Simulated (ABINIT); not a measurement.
## MoS2 (P6_3/mmc): changed settings of a GW run in ABINIT

A base run on MoS2 (P6_3/mmc), then changed inputs.

Calculated with ABINIT 10.8.3; PBE and many-body steps on it, plane waves.

The database entry behind the starting cell differs from later determinations by our own check (about 0.3 % long), so it need not match the best structure at ambient conditions.

**1. The starting structure**

The structure is hexagonal, space group P6_3/mmc (No. 194). Conventional cell: a = 3.169 Å, b = 3.169 Å, c = 12.324 Å, α = 90.00°, β = 90.00°, γ = 120.00°. Nearest to Mo lie 6 S at 2.41 Å. Nearest to S lie 3 Mo at 2.41 Å. Farther neighbours and most contacts between anions are not listed.

The cell and positions come from the Crystallography Open Database and are kept as given unless a step says otherwise.

**2. Screening, 6×6×1 mesh, 254 bands, screening to 152.4 eV**

This step: ABINIT 10.8.3; RPA screening on PBE, plane waves, norm-conserving pseudopotentials.

The RPA dielectric matrix is built and inverted for each q.

run.abi reads:

```
acell 3*1.0 Angstrom
rprim 
  3.169000000004 -0.000000000001 0.000000000000
  -1.584500000001 2.744434504597 0.000000000000
  0.000000000000 0.000000000000 12.324000000000
ntypat 2
znucl 42 16
natom 6
typat 1 1 2 2 2 2
xred 
  0.333333333333 0.666666666667 0.250000000000
  0.666666666667 0.333333333333 0.750000000000
  0.333333333333 0.666666666667 0.623000000000
  0.666666666667 0.333333333333 0.123000000000
  0.333333333333 0.666666666667 0.877000000000
  0.666666666667 0.333333333333 0.377000000000
pp_dirpath "pseudos"
pseudos "Mo.upf, S.upf"
ecut 36
ngkpt 6 6 1
nshiftk 1
shiftk 0 0 0
kptopt 1
chksymbreak 0
istwfk *1
occopt 1
irdwfk 1
optdriver 3
nband 254
ecuteps 5.6
inclvkb 2
awtr 1
symchi 1
indata_prefix "in"
outdata_prefix "out"
tmpdata_prefix "tmp"
```

Launch:

```console
$ OMP_NUM_THREADS=1 mpirun -n 8 abinit run.abi > log
```

Log:

```text
.Version 10.8.3 of ABINIT. v10.8.2 released Aug 2026.

 Symmetries : space group P6_3/m m c (#194); Bravais hP (primitive hexag.)
[... echo of the input left out ...]
== DATASET  1 ==================================================================
-   mpi_nproc: 8, omp_nthreads: 1 (-1 if OMP is not activated)

--- !DatasetInfo
iteration_state: {dtset: 1, }
dimensions: {natom: 6, nkpt: 7, mband: 254, nsppol: 1, nspinor: 1, nspden: 1, mpw: 7481, }
cutoff_energies: {ecut:  36.0, pawecutdg:  -1.0, }
electrons: {nelect:   5.20000000E+01, charge:   0.00000000E+00, occopt:   1.00000000E+00, tsmear:   1.00000000E-02, }

 SCREENING: Calculation of the susceptibility and dielectric matrices

 Based on a program developped by R.W. Godby, V. Olevano, G. Onida, and L. Reining.
 Incorporated in ABINIT by V. Olevano, G.-M. Rignanese, and M. Torrent.
.Using double precision arithmetic ; gwpc =  8

[... cell and pseudopotentials left out ...]
--------------------------------------------------------------------------------

 ==== K-mesh for the wavefunctions ====
 Number of points in the irreducible wedge :     7
[... list of points left out ...]
 Together with 24 symmetry operations and time-reversal symmetry
 yields    36 points in the full Brillouin Zone.

 ==== Q-mesh for the screening function ====
 Number of points in the irreducible wedge :     7
[... list of points left out ...]
 Together with 24 symmetry operations and time-reversal symmetry
 yields    36 points in the full Brillouin Zone.

 setmesh: FFT mesh size selected  =    20x   20x   90
          total number of points  =        36000

 vcoul_init : cutoff-mode = AUXILIARY_FUNCTION
 q-points for optical limit:   1
     1)      0.000010    0.000020    0.000030

- screening: taking advantage of time-reversal symmetry
- Maximum band index for partially occupied states nbvw = 26
- Remaining bands to be divided among processors   nbcw = 228
- Number of bands treated by each node ~28

 Number of electrons calculated from density =   52.0000; Expected =   52.0000
 average of density, n =  0.071892
 r_s =    1.4919
 omega_plasma =   25.8640 [eV]

 calculating chi0 at frequencies [eV] :
  1    0.000000E+00    0.000000E+00
  2    0.000000E+00    2.586399E+01

--------------------------------------------------------------------------------
  q-point number  1        q = ( 0.000000, 0.000000, 0.000000) [r.l.u.]
--------------------------------------------------------------------------------
[... chi0 elements left out ...]
 For q-point:  0.000010 0.000020 0.000030
  dielectric constant =  14.4742
  dielectric constant without local fields =  16.2978

  Average fulfillment of the sum rule on Im[epsilon] for q-point    1 :     84.25  [%]
[... wings left out ...]
  q-point number  2        q = ( 0.166667, 0.000000, 0.000000) [r.l.u.]
--------------------------------------------------------------------------------
[... chi0 elements left out ...]
  Average fulfillment of the sum rule on Im[epsilon] for q-point    2 :     85.77  [%]

 [... 5 further q-points ...]
```

Wall time 4.7 min (8 MPI ranks of AMD EPYC 7R43, shared host); peak memory 3 GiB; 37 min of CPU time.

Numbers from this step:

* ε∞ with local fields, on this mesh, along the program's q direction: 14.47
* the same without local fields: 16.30
* plasma frequency: 25.86 eV
* plane waves in the screening matrix: 463

Local fields lower ε∞ by 11 %. On a Γ-centred mesh this coarse the value itself is usually too large, while a short band sum pulls it down.

**3. Base**

The self-energy is evaluated for the states that the input lists, and the levels follow from it, in one-shot runs by the linearised quasiparticle equation.

This step: G0W0 on PBE, plane waves, norm-conserving pseudopotentials.

Changes to run.abi since step 2:

```diff
@@ -27,8 +27,19 @@
 irdwfk 1
-optdriver 3
+optdriver 4
 nband 254
+gwcalctyp 0
+ecutsigx 36
+symsigma 1
+nkptgw 3
+kptgw 
+  0.0000000000 0.0000000000 0.0000000000
+  0.1666666667 0.1666666667 0.0000000000
+  0.3333333333 0.3333333333 0.0000000000
+bdgw 
+  25 28
+  25 28
+  25 28
 ecuteps 5.6
-inclvkb 2
-awtr 1
-symchi 1
+irdscr 1
+ppmodel 1
 indata_prefix "in"
```

Log:

```text
.Version 10.8.3 of ABINIT. v10.8.2 released Aug 2026.

 Symmetries : space group P6_3/m m c (#194); Bravais hP (primitive hexag.)
[... echo of the input left out ...]
== DATASET  1 ==================================================================
-   mpi_nproc: 8, omp_nthreads: 1 (-1 if OMP is not activated)

--- !DatasetInfo
iteration_state: {dtset: 1, }
dimensions: {natom: 6, nkpt: 7, mband: 254, nsppol: 1, nspinor: 1, nspden: 1, mpw: 7481, }
cutoff_energies: {ecut:  36.0, pawecutdg:  -1.0, }
electrons: {nelect:   5.20000000E+01, charge:   0.00000000E+00, occopt:   1.00000000E+00, tsmear:   1.00000000E-02, }

 SIGMA: Calculation of the GW corrections

 Based on a program developped by R.W. Godby, V. Olevano, G. Onida, and L. Reining.
 Incorporated in ABINIT by V. Olevano, G.-M. Rignanese, and M. Torrent.
.Using double precision arithmetic ; gwpc =  8

[... cell and pseudopotentials left out ...]
--------------------------------------------------------------------------------

 ==== K-mesh for the wavefunctions ====
 Number of points in the irreducible wedge :     7
[... list of points left out ...]
 Together with 24 symmetry operations and time-reversal symmetry
 yields    36 points in the full Brillouin Zone.

 ==== Q-mesh for screening function ====
 Number of points in the irreducible wedge :     7
[... list of points left out ...]
 Together with 24 symmetry operations and time-reversal symmetry
 yields    36 points in the full Brillouin Zone.

 vcoul_init : cutoff-mode = AUXILIARY_FUNCTION
 q-points for optical limit:   1
     1)      0.000010    0.000020    0.000030
 setmesh: FFT mesh size selected  =    32x   32x  128
          total number of points  =       131072

 Number of electrons calculated from density =   52.0000; Expected =   52.0000
 average of density, n =  0.071892
 r_s =    1.4919
 omega_plasma =   25.8640 [eV]

 === KS Band Gaps ===
  >>>> For spin  1
   Minimum direct gap =   1.6539 [eV], located at k-point      :   0.3333  0.3333  0.0000
   Fundamental gap    =   0.8888 [eV], Top of valence bands at :   0.0000  0.0000  0.0000
                                       Bottom of conduction at :   0.1667  0.1667  0.0000
 SIGMA fundamental parameters:
 PLASMON POLE MODEL  1
 number of plane-waves for SigmaX                 7437
 number of plane-waves for SigmaC and W            463
 number of plane-waves for wavefunctions          7437
 number of bands                                   254
 number of independent spin polarizations            1
 number of spinorial components                      1
 number of k-points in IBZ                           7
 number of q-points in IBZ                           7
 number of symmetry operations                      24
 number of k-points in BZ                           36
 number of q-points in BZ                           36
 number of frequencies for dSigma/dE                 9
 frequency step for dSigma/dE [eV]                0.25
 number of omega for Sigma on real axis              0
 max omega for Sigma on real axis  [eV]           0.00
 zcut for avoiding poles [eV]                     0.10

 EPSILON^-1 parameters (SCR file):
 dimension of the eps^-1 matrix on file            463
 dimension of the eps^-1 matrix used               463
 number of plane-waves for wavefunctions          7437
 number of bands                                   254
 number of q-points in IBZ                           7
 number of frequencies                               2
 number of real frequencies                          1
 number of imag frequencies                          1

 matrix elements of self-energy operator (all in [eV])

 Perturbative Calculation

--- !SelfEnergy_ee
iteration_state: {dtset: 1, }
kpoint     : [   0.000,    0.000,    0.000, ]
spin       : 1
KS_gap     :    2.100
QP_gap     :    2.472
Delta_QP_KS:    0.372
data: !SigmaeeData |
     Band     E0 <VxcDFT>   SigX SigC(E0)      Z dSigC/dE  Sig(E)    E-E0       E
       25   7.290 -15.411 -16.658   1.193   0.774  -0.292 -15.452  -0.042   7.248
       26   8.434 -16.391 -17.086   0.703   0.772  -0.295 -16.386   0.006   8.440
       27  10.534 -15.683 -11.194  -4.002   0.776  -0.288 -15.305   0.378  10.912
       28  10.534 -15.683 -11.194  -4.002   0.776  -0.288 -15.305   0.378  10.912

--- !SelfEnergy_ee
iteration_state: {dtset: 1, }
kpoint     : [   0.167,    0.167,    0.000, ]
spin       : 1
KS_gap     :    2.343
QP_gap     :    2.662
Delta_QP_KS:    0.319
data: !SigmaeeData |
     Band     E0 <VxcDFT>   SigX SigC(E0)      Z dSigC/dE  Sig(E)    E-E0       E
       25   6.952 -16.023 -17.484   1.441   0.771  -0.297 -16.039  -0.016   6.936
       26   6.980 -16.154 -17.551   1.415   0.770  -0.298 -16.141   0.013   6.993
[...]
--- !SelfEnergy_ee
iteration_state: {dtset: 1, }
kpoint     : [   0.333,    0.333,    0.000, ]
spin       : 1
KS_gap     :    1.654
QP_gap     :    2.133
Delta_QP_KS:    0.479
data: !SigmaeeData |
     Band     E0 <VxcDFT>   SigX SigC(E0)      Z dSigC/dE  Sig(E)    E-E0       E
[...]
26   7.832 -16.516 -17.090   0.668   0.774  -0.293 -16.443   0.073   7.905
       27   9.486 -17.609 -13.378  -3.516   0.772  -0.295 -17.057   0.552  10.038
       28   9.486 -17.609 -13.378  -3.516   0.772  -0.295 -17.057   0.552  10.038

== END DATASET(S) ==============================================================
================================================================================

 -outvars: echo values of variables after computation  --------
           etotal      0.0000000000E+00
            nband         254
             nkpt           7
          spgroup         194
 [... the other variables as echoed above ...]

 Calculation completed.
```

It took 2.2 min on 8 MPI ranks; peak memory 2.8 GiB.

Numbers from this step:

```yaml
g0w0_gap_on_the_points_computed: 1.215 eV
starting_gap_on_the_mesh: 0.8887 eV
k_of_the_valence_top: 0, 0, 0
k_of_the_conduction_bottom: 0.1667, 0.1667, 0
z_at_the_valence_top: 0.772
z_at_the_conduction_bottom: 0.781
least_direct_g0w0_gap_on_the_computed_points: 2.133 eV
```

The gap on the mesh goes from 0.89 eV to 1.21 eV, a correction of +0.33 eV.

**4. Coulomb singularity**

Changes to run.abi since step 3:

```diff
@@ -44,2 +44,3 @@
 ppmodel 1
+gw_icutcoul 0
 indata_prefix "in"
```

Log:

```text
.Version 10.8.3 of ABINIT. v10.8.2 released Aug 2026.

 Symmetries : space group P6_3/m m c (#194); Bravais hP (primitive hexag.)
[... echo of the input left out ...]
== DATASET  1 ==================================================================
-   mpi_nproc: 8, omp_nthreads: 1 (-1 if OMP is not activated)

--- !DatasetInfo
iteration_state: {dtset: 1, }
dimensions: {natom: 6, nkpt: 7, mband: 254, nsppol: 1, nspinor: 1, nspden: 1, mpw: 7481, }
cutoff_energies: {ecut:  36.0, pawecutdg:  -1.0, }
electrons: {nelect:   5.20000000E+01, charge:   0.00000000E+00, occopt:   1.00000000E+00, tsmear:   1.00000000E-02, }

 SIGMA: Calculation of the GW corrections

 Based on a program developped by R.W. Godby, V. Olevano, G. Onida, and L. Reining.
 Incorporated in ABINIT by V. Olevano, G.-M. Rignanese, and M. Torrent.
.Using double precision arithmetic ; gwpc =  8

[... cell and pseudopotentials left out ...]
--------------------------------------------------------------------------------

 ==== K-mesh for the wavefunctions ====
 Number of points in the irreducible wedge :     7
[... list of points left out ...]
 Together with 24 symmetry operations and time-reversal symmetry
 yields    36 points in the full Brillouin Zone.

 ==== Q-mesh for screening function ====
 Number of points in the irreducible wedge :     7
[... list of points left out ...]
 Together with 24 symmetry operations and time-reversal symmetry
 yields    36 points in the full Brillouin Zone.

 === Spherical cutoff ===

  Cutoff radius .........    18.3871 [Bohr]
  Volume of the sphere ..   26039.10 [Bohr^3]
 q-points for optical limit:   1
     1)      0.000010    0.000020    0.000030
 setmesh: FFT mesh size selected  =    32x   32x  128
          total number of points  =       131072

[...]
number of plane-waves for wavefunctions          7437
 number of bands                                   254
 number of q-points in IBZ                           7
 number of frequencies                               2
 number of real frequencies                          1
 number of imag frequencies                          1

 matrix elements of self-energy operator (all in [eV])

 Perturbative Calculation

--- !SelfEnergy_ee
iteration_state: {dtset: 1, }
kpoint     : [   0.000,    0.000,    0.000, ]
spin       : 1
KS_gap     :    2.100
QP_gap     :    2.434
Delta_QP_KS:    0.334
data: !SigmaeeData |
     Band     E0 <VxcDFT>   SigX SigC(E0)      Z dSigC/dE  Sig(E)    E-E0       E
       25   7.290 -15.411 -16.808   1.360   0.776  -0.289 -15.440  -0.029   7.261
       26   8.434 -16.391 -16.930   0.627   0.776  -0.289 -16.323   0.069   8.503
       27  10.534 -15.683 -11.268  -3.898   0.780  -0.282 -15.280   0.403  10.937
[...]
--- !SelfEnergy_ee
iteration_state: {dtset: 1, }
kpoint     : [   0.167,    0.167,    0.000, ]
spin       : 1
KS_gap     :    2.343
QP_gap     :    2.611
Delta_QP_KS:    0.268
data: !SigmaeeData |
     Band     E0 <VxcDFT>   SigX SigC(E0)      Z dSigC/dE  Sig(E)    E-E0       E
[...]
--- !SelfEnergy_ee
iteration_state: {dtset: 1, }
kpoint     : [   0.333,    0.333,    0.000, ]
spin       : 1
KS_gap     :    1.654
QP_gap     :    2.120
Delta_QP_KS:    0.466
data: !SigmaeeData |
     Band     E0 <VxcDFT>   SigX SigC(E0)      Z dSigC/dE  Sig(E)    E-E0       E
[...]
27   9.486 -17.609 -13.425  -3.411   0.776  -0.288 -17.009   0.600  10.086
       28   9.486 -17.609 -13.425  -3.411   0.776  -0.288 -17.009   0.600  10.086

== END DATASET(S) ==============================================================
================================================================================

 -outvars: echo values of variables after computation  --------
           etotal      0.0000000000E+00
            nband         254
             nkpt           7
          spgroup         194
 [... the other variables as echoed above ...]

 Calculation completed.
```

The job ended after 2.1 min (8 MPI ranks; peak memory 2.8 GiB; 17 min of CPU time).

Numbers from this step:

* G0W0 gap on the points computed: 1.147 eV
* starting gap on the mesh: 0.8887 eV
* k of the valence top: 0, 0, 0
* k of the conduction bottom: 0.1667, 0.1667, 0
* Z at the valence top: 0.776
* Z at the conduction bottom: 0.783
* least direct G0W0 gap on the computed points: 2.12 eV

Against G0W0 in ABINIT (6×6×1 mesh, 254 bands, screening to 152.4 eV, Godby-Needs plasmon pole), the gap moves by −0.068 eV.

**5. Side by side**

Times are wall times on 8 MPI ranks of AMD EPYC 7R43, shared host, good to a factor of about two. A run's time includes the screening step that it read.

| run | mesh | bands | screening cutoff (eV) | DFT gap (eV) | gap on the mesh (eV) | direct (eV) | ε∞ used | time |
| --- | --- | --- | --- | --- | --- | --- | --- | --- |
| base | 6×6×1 | 254 | 152.4 | 0.889 | 1.215 | 2.133 | 14.47 | 6.8 min |
| Coulomb singularity | 6×6×1 | 254 | 152.4 | 0.889 | 1.147 | 2.120 | 14.47 | 6.8 min |

**6. Outcome**

```
base                : 1.215 eV
Coulomb singularity : 1.147 eV
known limits        : not at the basis limit; no spin-orbit coupling; coarse k mesh
```

In words: Coulomb singularity: −0.068 eV against base (keys changed: gw_icutcoul). Bands and cutoff are finite, so the gap is not at the basis limit. The miss can reach some tenths of an eV and take either sign; the mesh is an error of its own. In the G0W0 runs levels were corrected at 3 k points alone, so a gap called «on the mesh» is the least over those, and an edge elsewhere would be missed. The 6×6×1 mesh is coarse for this cell, which bears on the long-range parts of exchange and screening. The many-body steps are scalar-relativistic: spin-orbit coupling is not in them.

[Paths, hosts, dates, memory and timing lines, banners, echoed tables and standing remarks are left out of the program output.]

[Logs are printed without paths, hosts, clocks, repeated set-up lines and the standing remarks that a program may print on its own settings, such as how far it seeks lower states.]

[Runs of the session that timed out or met a known fault of the program may be left out.]

[Hosts, paths, dates, database ids (printed as entryN), source tags and the programs' standing remarks are cut or masked in the printed files.]

[G0W0 gaps are taken among the corrected bands and points alone; a level outside them can change the order at an edge.]

[Where the unnamed code stands beside ABINIT at settings called matched, ABINIT's density can come from a denser mesh and the files from another edition; pairs whose starting gaps differed by over 0.03 eV were left out, so agreement reads better than it is.]
